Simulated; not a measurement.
**H_i (antibonding, by C) in SiC (P6_3mc), charge 0**

Wanted: the geometry of H_i (antibonding, by C) at charge 0 in SiC (P6_3mc), and the states that it brings. We take a cell of 108 host atoms with 1 H put in.

Method: plane-wave PAW DFT, r2SCAN; relaxation and single points of a defect supercell.

### 1. The structure

The cell holds 109 atoms: 54 Si, 54 C and 1 H. Cell: a = 9.375 Å, b = 9.375 Å, c = 15.334 Å, α = 90.0°, β = 90.0°, γ = 120.0°. It derives from SiC (space group P6_3mc). Nearest the centre at fractional (0.491, 0.509, 0.566): H109 at 0.00 Å, C59 at 1.12 Å, Si51 at 1.87 Å, Si101 at 1.87 Å, Si53 at 1.87 Å, C57 at 2.30 Å, C71 at 2.31 Å, C23 at 2.31 Å.

Screening for the image-charge correction: ε∞ = (7.09, 7.09, 7.35), ε0 = (10.43, 10.43, 10.95), computed on the host (DFPT, PBEsol, on the r2SCAN cell), and a cell off the functional's own equilibrium shifts the ionic part.

The relaxed host is scaled by +1.5 % along all axes; the dielectric constants are those of the unstrained host.

The cell's shortest repeat is 9.4 Å.

The total moment is held at 1 μB.

### 2. Geometry, r2SCAN

Random displacements of about 0.05 Å break the site symmetry at the start, so that the relaxation can reach a distorted minimum if there is one. Forces are taken at one point at (¼, ¼, ¼). The electron count is odd, so at least one spin is unpaired; this run locks the moment at 1 μB.

Contents of q0_M1.relax/input.yaml:

```yaml
crystal:
  lattice:
    - [9.37453485, 0.0, 0.0]
    - [-4.68726743, 8.11858533, 0.0]
    - [0.0, 0.0, 15.33448237]
  atoms:
    - { symbol: Si, position: [0.11111111, 0.22222222, 0.8329854] }
    - { symbol: Si, position: [0.22222222, 0.11111111, 0.3329854] }
    - { symbol: Si, position: [0.22222222, 0.11111111, 0.66650102] }
[... 1 atom line left out ...]
    - { symbol: Si, position: [0.0, 0.0, 0.49972248] }
[... 3 atom lines left out ...]
    - { symbol: C, position: [0.11111111, 0.22222222, 0.70799668] }
[... 1 atom line left out ...]
    - { symbol: C, position: [0.22222222, 0.11111111, 0.54152848] }
[... 2 atom lines left out ...]
    - { symbol: Si, position: [0.22222222, 0.44444444, 0.3329854] }
    - { symbol: Si, position: [0.22222222, 0.44444444, 0.66650102] }
[... 1 atom line left out ...]
    - { symbol: Si, position: [0.0, 0.33333333, 0.49972248] }
[... 3 atom lines left out ...]
    - { symbol: C, position: [0.11111111, 0.55555556, 0.70799668] }
[... 1 atom line left out ...]
    - { symbol: C, position: [0.22222222, 0.44444444, 0.54152848] }
[... 3 atom lines left out ...]
    - { symbol: Si, position: [0.22222222, 0.77777778, 0.66650102] }
[... 1 atom line left out ...]
    - { symbol: Si, position: [0.0, 0.66666667, 0.49972248] }
[... 5 atom lines left out ...]
    - { symbol: C, position: [0.22222222, 0.77777778, 0.54152848] }
[... 1 atom line left out ...]
    - { symbol: Si, position: [0.44444444, 0.22222222, 0.8329854] }
[... 1 atom line left out ...]
    - { symbol: Si, position: [0.55555556, 0.11111111, 0.66650102] }
[... 1 atom line left out ...]
    - { symbol: Si, position: [0.33333333, 0.0, 0.49972248] }
[... 3 atom lines left out ...]
    - { symbol: C, position: [0.44444444, 0.22222222, 0.70799668] }
[... 1 atom line left out ...]
    - { symbol: C, position: [0.55555556, 0.11111111, 0.54152848] }
[... 1 atom line left out ...]
    - { symbol: Si, position: [0.44444444, 0.55555556, 0.8329854] }
    - { symbol: Si, position: [0.55555556, 0.44444444, 0.3329854] }
    - { symbol: Si, position: [0.55555556, 0.44444444, 0.66650102] }
[... 1 atom line left out ...]
    - { symbol: Si, position: [0.33333333, 0.33333333, 0.49972248] }
[... 2 atom lines left out ...]
    - { symbol: C, position: [0.33333333, 0.33333333, 0.37436694] }
    - { symbol: C, position: [0.44444444, 0.55555556, 0.70799668] }
[... 1 atom line left out ...]
    - { symbol: C, position: [0.55555556, 0.44444444, 0.54152848] }
[... 2 atom lines left out ...]
    - { symbol: Si, position: [0.55555556, 0.77777778, 0.3329854] }
    - { symbol: Si, position: [0.55555556, 0.77777778, 0.66650102] }
[... 1 atom line left out ...]
    - { symbol: Si, position: [0.33333333, 0.66666667, 0.49972248] }
[... 2 atom lines left out ...]
    - { symbol: C, position: [0.33333333, 0.66666667, 0.37436694] }
    - { symbol: C, position: [0.44444444, 0.88888889, 0.70799668] }
[... 1 atom line left out ...]
    - { symbol: C, position: [0.55555556, 0.77777778, 0.54152848] }
[... 5 atom lines left out ...]
    - { symbol: Si, position: [0.66666667, 0.0, 0.49972248] }
[... 7 atom lines left out ...]
    - { symbol: Si, position: [0.77777778, 0.55555556, 0.8329854] }
[... 1 atom line left out ...]
    - { symbol: Si, position: [0.88888889, 0.44444444, 0.66650102] }
[... 1 atom line left out ...]
    - { symbol: Si, position: [0.66666667, 0.33333333, 0.49972248] }
[... 2 atom lines left out ...]
    - { symbol: C, position: [0.66666667, 0.33333333, 0.37436694] }
    - { symbol: C, position: [0.77777778, 0.55555556, 0.70799668] }
[... 1 atom line left out ...]
    - { symbol: C, position: [0.88888889, 0.44444444, 0.54152848] }
[... 2 atom lines left out ...]
    - { symbol: Si, position: [0.88888889, 0.77777778, 0.3329854] }
    - { symbol: Si, position: [0.88888889, 0.77777778, 0.66650102] }
[... 1 atom line left out ...]
    - { symbol: Si, position: [0.66666667, 0.66666667, 0.49972248] }
[... 2 atom lines left out ...]
    - { symbol: C, position: [0.66666667, 0.66666667, 0.37436694] }
    - { symbol: C, position: [0.77777778, 0.88888889, 0.70799668] }
[... 1 atom line left out ...]
    - { symbol: C, position: [0.88888889, 0.77777778, 0.54152848] }
[... 1 atom line left out ...]
    - { symbol: H, position: [0.490717, 0.509283, 0.565909] }
  host:
    repeats: [3, 3, 1]
    atoms:
      - { symbol: Si, position: [0.33333333, 0.66666667, 0.8329854] }
      - { symbol: Si, position: [0.66666667, 0.33333333, 0.3329854] }
      # ... 10 more atoms of the perfect host
basis:
  ecutwfc: 500
  xc_grid: 2
hamiltonian:
  xc: r2scan
  pseudopotentials: { kind: paw, paw: { folder: soft_1 } }
kpoints:
  mp_grid: { grid: [1, 1, 1], shift: [0.25, 0.25, 0.25] }
magnetization:
  spin_polarized: true
  initial_magnetization: 1
  spin_locking: { lock_magnetization: hard }
scf:
  occupations: { method: fixed }
  max_iter: 80
output:
  forces: true
  charged_corrections:
    epsilon: [7.09, 7.09, 7.35]
    static_epsilon: [10.43, 10.43, 10.95]
    defect_position: [0.490717, 0.509283, 0.565909]
relax:
  f_tol: 0.02
  max_steps: 80
  random_displacement: { amplitude: 0.05, seed: 6417 }
checkpoint:
  write: "../q0_M1.relax.run"
  compress: false
  write_wavefunctions: true
  write_every: 100000
```

The run is started by

```bash
dft run input.yaml --threads 8 --pin off --max-ram 15073MiB --backend cpu --events-out ev --progress --plain --runs-dir out
```

Numbers of over 12 decimals in the logs are rounded to 6 here.

Output:

```text
[... repeated set-up lines and file paths are left out, and long positions are rounded to six places ...]
Warning: This run holds its total moment fixed (magnetization.spin_locking.lock_magnetization: hard) and mixes its density by anderson or broyden (scf.mixing.algorithm, typed or taken by auto). [...]
Engine: dft, aarch64-unknown-linux-gnu
Pseudopotentials: kind: paw
Pseudopotential: Si, paw, valence charge 4, recommended cutoff 500 eV (meta_gga), soft_1/Si.paw
Pseudopotential: C, paw, valence charge 4, recommended cutoff 500 eV (meta_gga), soft_1/C.paw
Pseudopotential: H, paw, valence charge 1, recommended cutoff 500 eV (meta_gga), soft_1/H.paw
Functional definition: r2SCAN
  parameter k0 = 0.174
  parameter k1 = 0.065
  parameter a1 = 4.9479
  exchange = r2scan_x(k0 = k0, k1 = k1, a1 = a1)
  correlation = r2scan_c
Crystal: 109 atoms, lattice volume = 1167.076 Å³
Basis set: ecut = 500 eV, 29623 PW (Γ), exchange–correlation on 144×144×240 points (8 copies of the dense FFT grid, shifted against one another)
Bands: 326, of which v1, the nominal top of the filled ones, is band 217 counted from 1 (216 counted from 0)
Symmetry: 1 space group operations
k-points: 1
Non-local potential: Si, projectors of the file, l = 0: 2, l = 1: 2, l = 2: 1
Non-local potential: C, projectors of the file, l = 0: 2, l = 1: 2, l = 2: 1
Non-local potential: H, projectors of the file, l = 0: 2, l = 1: 1
PAW form: soft (Blöchl's): semilocal exchange-correlation on the pseudo side does not see the compensation charge
PAW frozen core: Si, regenerated for the run's functional (the file was generated under x = pbe(κ = 0.804, μ = 0.219515), c = pbe(β = 0.066725))
PAW frozen core: C, regenerated for the run's functional (the file was generated under x = pbe(κ = 0.804, μ = 0.219515), c = pbe(β = 0.066725))
PAW one-centre angular grid: Si, 302 points (default); XC on 160 Gauss nodes
PAW one-centre angular grid: C, 302 points (default); XC on 219 of its mesh's 2255 points in the sphere
PAW one-centre angular grid: H, 302 points (default); XC on 160 Gauss nodes
Initial density: superposition of atomic densities (chi_scale 0.1, normalization cell)
Starting moments: Σ|m| = 1 μB on 109 of 109 sites
Initial wavefunctions: pseudopotential atomic-orbital guess
Functional: x = r2scan, c = r2scan; τ floored in thin density (d = 2e-4 eV/Å³)
SCF iter   1: F=—  HF=-48212.309753 eV  |F-HF|=—  |Δ(HF+E_count)|=         —  Δρ=6.82e-2 (↑6.77e-2 ↓6.82e-2)  dr2=2.75e2  dr2_τ=6.83e0  dr2_m=3.07e-3  M=1.000 μB ∫|m|=1.001 μB  β_m=1.20  ethr=3.10e-3  ⟨swp⟩=5.0  Hψ=2220  notcnv=0  defer=210
preconditioner: auto → Resta (q_TF=auto, 2.313 Å⁻¹)  ε∞=3.9  [insulator: Δε(μ)=0.028 eV  Ē_g=13.363 eV  n_scr=244 (ndim 8)  ℏωp=22.6 eV  f_vac=0.000  ε∞_Penn≈3.9]
spin=Collinear: Resta preconditioning applied to the charge; magnetization (m = ρ↑ − ρ↓) channel mixes plain (no charge-response kernel on spin).
SCF iter   2: F=—  HF=-48157.973855 eV  |F-HF|=—  |Δ(HF+E_count)|=    5.43e1  Δρ=3.92e-2 (↑3.92e-2 ↓3.92e-2)  dr2=8.76e1  dr2_τ=3.70e-1  dr2_m=1.16e-3  M=1.000 μB ∫|m|=1.091 μB  β_m=1.20  ethr=3.10e-3  ⟨swp⟩=3.0  Hψ=1115  notcnv=0  defer=214  κ⁻¹=1.0e0(r=1)
SCF iter   3: F=—  HF=-48142.404189 eV  |F-HF|=—  |Δ(HF+E_count)|=    1.56e1  Δρ=1.53e-2 (↑1.53e-2 ↓1.53e-2)  dr2=7.60e0  dr2_τ=3.31e-2  dr2_m=5.36e-4  M=1.000 μB ∫|m|=1.179 μB  β_m=1.20  ethr=3.10e-3  ⟨swp⟩=3.0  Hψ=1004  notcnv=0  defer=212  κ⁻¹=5.9e-2(r=2)
SCF iter   4: F=—  HF=-48143.128512 eV  |F-HF|=—  |Δ(HF+E_count)|=   7.24e-1  Δρ=1.02e-2 (↑1.02e-2 ↓1.01e-2)  dr2=2.75e0  dr2_τ=1.42e-2  dr2_m=8.28e-5  M=1.000 μB ∫|m|=1.169 μB  β_m=1.20  ethr=1.75e-3  ⟨swp⟩=2.5  Hψ=936  notcnv=0  defer=214  κ⁻¹=3.9e-3(r=3)
SCF iter   5: F=—  HF=-48143.582228 eV  |F-HF|=—  |Δ(HF+E_count)|=   4.54e-1  Δρ=1.18e-3 (↑1.18e-3 ↓1.16e-3)  dr2=8.32e-2  dr2_τ=6.55e-4  dr2_m=2.29e-4  M=1.000 μB ∫|m|=1.144 μB  β_m=1.20  ethr=6.36e-4  ⟨swp⟩=3.0  Hψ=880  notcnv=0  defer=214  κ⁻¹=1.1e-4(r=4)
SCF iter   6: F=—  HF=-48143.589293 eV  |F-HF|=—  |Δ(HF+E_count)|=   7.06e-3  Δρ=6.15e-4 (↑6.04e-4 ↓6.15e-4)  dr2=1.55e-2  dr2_τ=1.29e-4  dr2_m=2.17e-4  M=1.000 μB ∫|m|=1.156 μB  β_m=1.20  ethr=1.92e-5  ⟨swp⟩=3.5  Hψ=884  notcnv=0  defer=215  κ⁻¹=4.5e-5(r=5)
SCF iter   7: F=—  HF=-48143.591349 eV  |F-HF|=—  |Δ(HF+E_count)|=   2.06e-3  Δρ=4.96e-4 (↑4.96e-4 ↓4.96e-4)  dr2=7.49e-3  dr2_τ=4.23e-5  dr2_m=1.43e-5  M=1.000 μB ∫|m|=1.153 μB  β_m=1.20  ethr=3.59e-6  ⟨swp⟩=3.0  Hψ=879  notcnv=0  defer=215  κ⁻¹=8.8e-6(r=6)
SCF iter   8: F=—  HF=-48143.592833 eV  |F-HF|=—  |Δ(HF+E_count)|=   1.48e-3  Δρ=1.87e-4 (↑1.73e-4 ↓1.87e-4)  dr2=1.36e-3  dr2_τ=5.30e-6  dr2_m=3.44e-5  M=1.000 μB ∫|m|=1.153 μB  β_m=1.20  ethr=1.73e-6  ⟨swp⟩=2.0  Hψ=981  notcnv=0  defer=215  κ⁻¹=2.3e-6(r=7)
SCF iter   9: F=—  HF=-48143.593327 eV  |F-HF|=—  |Δ(HF+E_count)|=   4.94e-4  Δρ=6.93e-5 (↑6.70e-5 ↓6.93e-5)  dr2=2.34e-4  dr2_τ=1.69e-6  dr2_m=7.31e-7  M=1.000 μB ∫|m|=1.154 μB  β_m=1.20  ethr=3.13e-7  ⟨swp⟩=2.0  Hψ=821  notcnv=0  defer=215  κ⁻¹=8.7e-7(r=8)
SCF iter  10: F=—  HF=-48143.593364 eV  |F-HF|=—  |Δ(HF+E_count)|=   3.71e-5  Δρ=2.59e-5 (↑2.59e-5 ↓2.47e-5)  dr2=5.37e-5  dr2_τ=1.42e-7  dr2_m=1.26e-6  M=1.000 μB ∫|m|=1.152 μB  β_m=1.20  ethr=5.40e-8  ⟨swp⟩=2.5  Hψ=876  notcnv=0  defer=215  κ⁻¹=3.6e-7(r=8)
SCF iter  11: F=-48143.593360 eV  HF=-48143.593364 eV  |F-HF|=4.05e-6  |Δ(HF+E_count)|=   3.96e-7  Δρ=1.33e-5 (↑1.32e-5 ↓1.33e-5)  dr2=6.19e-6  dr2_τ=3.64e-8  dr2_m=2.81e-8  M=1.000 μB ∫|m|=1.152 μB  ethr=2.31e-9  ⟨swp⟩=2.5  Hψ=1861  notcnv=0
SCF 1 converged in 11 iterations: F = -48143.593360 eV  dr2 = 6.19e-6
  greatest PAW one-centre occupation: 0.666 electrons in one spin orbital (limit 2), on the C atom at site 58 (counted from 0), in its partial waves of l = 0
relax step   1: F+E_penalty+E_count = -48143.59335971 eV  Δ(F+E_penalty+E_count) = +0.000e0 eV  max|allowed force component| = 2.287e0 eV/Å  Δτ_max = 0.0000 Å  (11 SCF iters, dr2 threshold 1.00e-5 eV, accepted)
[... the SCF cycles and remarks between the steps are left out from here to the last step ...]
relax step   2: F+E_penalty+E_count = -48146.22806887 eV  Δ(F+E_penalty+E_count) = -2.635e0 eV  max|allowed force component| = 1.087e0 eV/Å  Δτ_max = 0.0843 Å  (7 SCF iters, dr2 threshold 1.00e-4 eV, accepted)
relax step   3: F+E_penalty+E_count = -48146.58904886 eV  Δ(F+E_penalty+E_count) = -3.610e-1 eV  max|allowed force component| = 5.271e0 eV/Å  Δτ_max = 0.2000 Å  (8 SCF iters, dr2 threshold 7.38e-5 eV, accepted)
[...]
relax step  10: F+E_penalty+E_count = -48147.37632582 eV  Δ(F+E_penalty+E_count) = -1.383e-1 eV  max|allowed force component| = 2.250e0 eV/Å  Δτ_max = 0.1914 Å  (7 SCF iters, dr2 threshold 1.00e-4 eV, accepted)
relax step  11: F+E_penalty+E_count = -48147.53101552 eV  Δ(F+E_penalty+E_count) = -1.547e-1 eV  max|allowed force component| = 2.432e0 eV/Å  Δτ_max = 0.1910 Å  (7 SCF iters, dr2 threshold 1.00e-4 eV, accepted)
relax step  12: F+E_penalty+E_count = -48147.74476353 eV  Δ(F+E_penalty+E_count) = -2.137e-1 eV  max|allowed force component| = 1.146e0 eV/Å  Δτ_max = 0.1923 Å  (6 SCF iters, dr2 threshold 1.00e-4 eV, accepted)
relax step  13: F+E_penalty+E_count = -48147.82683331 eV  Δ(F+E_penalty+E_count) = -8.207e-2 eV  max|allowed force component| = 3.017e-1 eV/Å  Δτ_max = 0.2000 Å  (5 SCF iters, dr2 threshold 1.00e-4 eV, accepted)
relax step  14: F+E_penalty+E_count = -48147.82951595 eV  Δ(F+E_penalty+E_count) = -2.683e-3 eV  max|allowed force component| = 1.927e-1 eV/Å  Δτ_max = 0.0311 Å  (8 SCF iters, dr2 threshold 6.31e-6 eV, accepted)
relax step  15: F+E_penalty+E_count = -48147.83061613 eV  Δ(F+E_penalty+E_count) = -1.100e-3 eV  max|allowed force component| = 2.860e-1 eV/Å  Δτ_max = 0.0356 Å  (7 SCF iters, dr2 threshold 2.57e-6 eV, accepted)
relax step  16: F+E_penalty+E_count = -48147.83558745 eV  Δ(F+E_penalty+E_count) = -4.971e-3 eV  max|allowed force component| = 8.714e-2 eV/Å  Δτ_max = 0.0251 Å  (5 SCF iters, dr2 threshold 3.34e-5 eV, accepted)
relax step  17: F+E_penalty+E_count = -48147.83571849 eV  Δ(F+E_penalty+E_count) = -1.310e-4 eV  max|allowed force component| = 1.773e-2 eV/Å  Δτ_max = 0.0091 Å  (6 SCF iters, dr2 threshold 7.05e-7 eV, accepted)
iter 1 solved again at ethr=1.47e-11 eV; its pass at ethr=3.10e-3 eV (dr2=6.35e-8 eV) is discarded
SCF iter   1: F=—  HF=-48147.835718 eV  |F-HF|=—  |Δ(HF+E_count)|=         —  Δρ=1.39e-6 (↑1.33e-6 ↓1.39e-6)  dr2=6.35e-8  dr2_τ=4.88e-10  dr2_m=5.75e-10  M=1.000 μB ∫|m|=1.168 μB  β_m=1.20  ethr=1.47e-11  ⟨swp⟩=1.0  Hψ=1470  notcnv=0  defer=213
SCF iter   2: F=-48147.835718 eV  HF=-48147.835718 eV  |F-HF|=9.49e-9  |Δ(HF+E_count)|=   9.27e-9  Δρ=9.90e-7 (↑9.90e-7 ↓9.86e-7)  dr2=3.35e-8  dr2_τ=2.33e-10  dr2_m=1.64e-11  M=1.000 μB ∫|m|=1.168 μB  ethr=1.47e-11  ⟨swp⟩=2.0  Hψ=1504  notcnv=0
SCF 18 converged in 2 iterations: F = -48147.835718 eV  dr2 = 3.35e-8
relax step  18: F+E_penalty+E_count = -48147.83571849 eV  Δ(F+E_penalty+E_count) = -7.756e-9 eV  max|allowed force component| = 1.773e-2 eV/Å  Δτ_max = 0.0000 Å  (2 SCF iters, accepted)
NSCF: frozen V_eff on 1 k-points
the band table was solved once a step of the walk had ended and its energy, with any forces and stress, was formed, with the checks that follow a solve (3426 applications of the Hamiltonian). They found nothing against the state; [...]
iter 1 solved again at ethr=7.71e-12 eV; its pass at ethr=3.10e-3 eV (dr2=3.34e-8 eV) is discarded
SCF iter   1: F=—  HF=-48147.835718 eV  |F-HF|=—  |Δ(HF+E_count)|=         —  Δρ=9.90e-7 (↑9.90e-7 ↓9.86e-7)  dr2=3.33e-8  dr2_τ=2.33e-10  dr2_m=1.66e-11  M=1.000 μB ∫|m|=1.168 μB  β_m=1.20  ethr=7.71e-12  ⟨swp⟩=1.0  Hψ=1810  notcnv=0
SCF iter   2: F=-48147.835718 eV  HF=-48147.835718 eV  |F-HF|=7.00e-9  |Δ(HF+E_count)|=   5.62e-9  Δρ=7.39e-7 (↑7.37e-7 ↓7.39e-7)  dr2=1.86e-8  dr2_τ=1.26e-10  dr2_m=7.93e-13  M=1.000 μB ∫|m|=1.168 μB  ethr=7.70e-12  ⟨swp⟩=2.0  Hψ=1093  notcnv=0
SCF 19 converged in 2 iterations: F = -48147.835718 eV  dr2 = 1.86e-8
NSCF: frozen V_eff on 1 k-points
the band table was solved once a step of the walk had ended and its energy, with any forces and stress, was formed, with the checks that follow a solve (2090 applications of the Hamiltonian). They found nothing against the state; [...]
SCF converged after 2 iterations
Stability not checked: this state was not tested for a lower state beside it, because the mixer in use, unlike msr1, does not test its closes by its own steps (another_mixer; see scf.mixing.algorithm and scf.lower_state_search)
Magnetization: 1.0000 μB (217.0000 up, 216.0000 down)
Absolute magnetization: 1.1719 μB (∫|ρ↑−ρ↓|, with the PAW one-centre terms)
Spin contamination: 0.0059 ħ² per cell (⟨S²⟩ above its minimum at these occupations)
Per-site moments (μB) at R_I (Å): [(0.00103445, 0.786406), (0.000276644, 0.784943), (0.00288822, 0.785159), [... 106 left out ...]
Free energy (F): -48147.835718 eV
Harris-Foulkes:  -48147.835718 eV  (|F-HF|=7.00e-9)
Internal energy: -48147.835718 eV  (E = F + TS)
E sigma→0 (E₀):  -48147.835718 eV
Fermi energy:    10.477646 (↑ 10.477646, ↓ 8.554318) eV
--- Per-component energies (eV) ---
  E_band       = 1178.046478
  E_kinetic    = 7107.334580
  E_local      = -5317.102815  (includes V_loc(G=0)·N_el)
  E_nonlocal   = 2357.928200
  E_hartree    = 1775.449787
  E_xc         = -5446.894128
  E_vxc        = -6320.571832  (∫ρ·V_xc dr)
  E_paw        = -33465.460882  (= ΣΔE_a)
  E_vpaw       = -495.550908  (= ΣTr[D̂ρ^β])
  E_aug_tail   = 0.000749  (compensation charges beyond the density's cutoff)
  E_vtau       = 295.108774  (kinetic-family band-sum trace: ∫τ·v_τ [+ j·A + Jᵃ·Aᵃ] dr)
  E_ewald      = -15153.626033
  E_core_change = -5.465177  (= ΣΔE_core)
  E_smearing   = -0.000000  (= −TS)
  E_closure    = -0.000000  (closes the sum)
  Σ components = -48147.835718   (vs F -48147.835718, Δ=0.00e0)
--- Forces (eV/Å), atoms counted from 1 ---
  atom   1  Si    -0.00215096     0.00034200    -0.00026760
  atom   2  Si    -0.00058546    -0.00353550    -0.00280189
  [... 12 atoms left out ...]
  atom  15  Si     0.00028616    -0.00232652    -0.00572296
  [... 7 atoms left out ...]
  atom  23  C     -0.00630525     0.00347804     0.00311707
  [... 27 atoms left out ...]
  atom  51  Si    -0.01772685     0.01276152    -0.00176183
  [... 1 atom left out ...]
  atom  53  Si     0.00530511     0.00379553    -0.00864204
  [... 3 atoms left out ...]
  atom  57  C      0.00801590    -0.00460041    -0.00510634
  [... 1 atom left out ...]
  atom  59  C     -0.01009473     0.00716404     0.00551020
  [... 3 atoms left out ...]
  atom  63  Si     0.00246447    -0.00050930    -0.00557016
  [... 7 atoms left out ...]
  atom  71  C     -0.00557174     0.00438897     0.00318691
  [... 29 atoms left out ...]
  atom 101  Si    -0.00124738    -0.00902044    -0.00782425
  [... 7 atoms left out ...]
  atom 109  H     -0.00121855     0.00100894    -0.01297113
  max |Σ_I F_I| component: 3.73e-2 eV/Å
--- Band table (eV) ---
  k-point 0 ↑: bands = ["-6.7022", "-6.4356", "-6.2554", "-6.1819", [... 318 left out ...] "17.2336", "17.2860", "17.3131", "17.3269"]
  k-point 0 ↓: bands = ["-6.6759", "-6.4107", "-6.2274", "-6.1753", [... 318 left out ...] "17.2422", "17.2976", "17.3264", "17.3405"]
--- Relaxed structure (18 steps of the walk, 18 accepted, 0 SCFs on fresh bases) ---
  F+E_penalty+E_count = -48147.83571849 eV   max|allowed force component| = 1.773e-2 eV/Å
  atoms:
    - { symbol: Si, position: [0.110625, 0.222124, 0.833014] }
    - { symbol: Si, position: [0.220407, 0.111430, 0.331233] }
    [... 12 atoms left out ...]
    - { symbol: Si, position: [0.221282, 0.444653, 0.665937] }
    [... 7 atoms left out ...]
    - { symbol: C, position: [0.221913, 0.445026, 0.540679] }
    [... 27 atoms left out ...]
    - { symbol: Si, position: [0.555238, 0.444574, 0.709100] }
    [... 1 atom left out ...]
    - { symbol: Si, position: [0.327902, 0.332126, 0.494786] }
    [... 3 atoms left out ...]
    - { symbol: C, position: [0.440830, 0.559051, 0.710239] }
    [... 1 atom left out ...]
    - { symbol: C, position: [0.554549, 0.445434, 0.522730] }
    [... 3 atoms left out ...]
    - { symbol: Si, position: [0.555222, 0.778610, 0.665937] }
    [... 7 atoms left out ...]
    - { symbol: C, position: [0.554936, 0.778050, 0.540673] }
    [... 29 atoms left out ...]
    - { symbol: Si, position: [0.667847, 0.672064, 0.494750] }
    [... 7 atoms left out ...]
    - { symbol: H, position: [0.554238, 0.446044, 0.593799] }
```

Run time: 8.7 min. Hardware: 8 threads of Arm Neoverse V2, shared host; peak memory 5.6 GiB; 67 min of CPU time.

(Continued in part 2 of 2.)

[Logs are printed without paths, hosts, clocks, repeated set-up lines and the standing remarks that a program may print on its own settings, such as how far it seeks lower states.]

[Hosts, paths, dates, database ids (printed as entryN), source tags and the programs' standing remarks are cut or masked in the printed files.]

[A defect's name tells the site on which it was built; relaxed atoms can leave that site.]

[For some hosts the program warned that the k-mesh of the response run may be too coarse for force constants and the static dielectric constant; such warnings are not shown here.]
